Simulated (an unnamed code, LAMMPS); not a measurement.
## Amorphous poly(phenylene vinylene) with methane (capped chains of 2 units) at 250 K (138 atoms): a reference run and its variants

Density of this cell: 0.920 g/cm³. The cell holds 138 atoms: 60 C and 78 H. Cell: a = 11.299 Å, b = 11.299 Å, c = 11.299 Å, α = 90.0°, β = 90.0°, γ = 90.0°. 3 poly(phenylene vinylene) chains of 2 units with methyl end groups, 6 methane placed at random, at 0.92 g/cm³; overlaps pushed apart, then 20 ps at 800 K with MMFF94 bonds, angles, torsions, charges and radii (Halgren, J. Comput. Chem. 17, 490 (1996)) in harmonic and 12-6 forms. Snapshot after 30 ps at 250 K and fixed volume.

Geometry: as in the input.

Reference run: Kohn-Sham DFT, PBE+D3(BJ), PAW (set soft_2), plane waves (unnamed code), cutoff 420 eV, Γ point, fixed occupations.

| Quantity | Value |
| --- | --- |
| r.m.s. force component | 0.842 eV/Å |
| pressure | 2.955 GPa |
| gap (highest filled to lowest empty level) | 2.48 eV |
| SCF cycles | 9 |
| time | 18 s on 4 threads of Arm Neoverse V1, shared host |

Variants, in no order:
A. functional r2SCAN+D3(BJ) (500 eV)
B. cutoff 250 eV
C. k-mesh 2×2×2
D. basis.ecutwfc = "36.7 Ry"
E. dispersion off

**Question.** Rank the variants by how far their forces lie from the reference's, least first.

C, D, E, A, B.

```csv
variant,"Δ force, r.m.s. (meV/Å)",share of r.m.s. force (%)
C. k-mesh 2×2×2,2.58,0.306
D. basis.ecutwfc = "36.7 Ry",3.94,0.467
E. dispersion off,10.1,1.21
A. functional r2SCAN+D3(BJ) (500 eV),113,13.4
B. cutoff 250 eV,184,21.9
```

[Logs are printed without paths, hosts, clocks, repeated set-up lines and the standing remarks that a program may print on its own settings, such as how far it seeks lower states.]

[Hosts, paths, dates, database ids (printed as entryN), source tags and the programs' standing remarks are cut or masked in the printed files.]

[The MMFF94 radii named for the starting cell were scaled by 0.96; in molecules described by MMFF94, hydrogen bound to N, O or S took a small fixed 12-6 site in their place.]
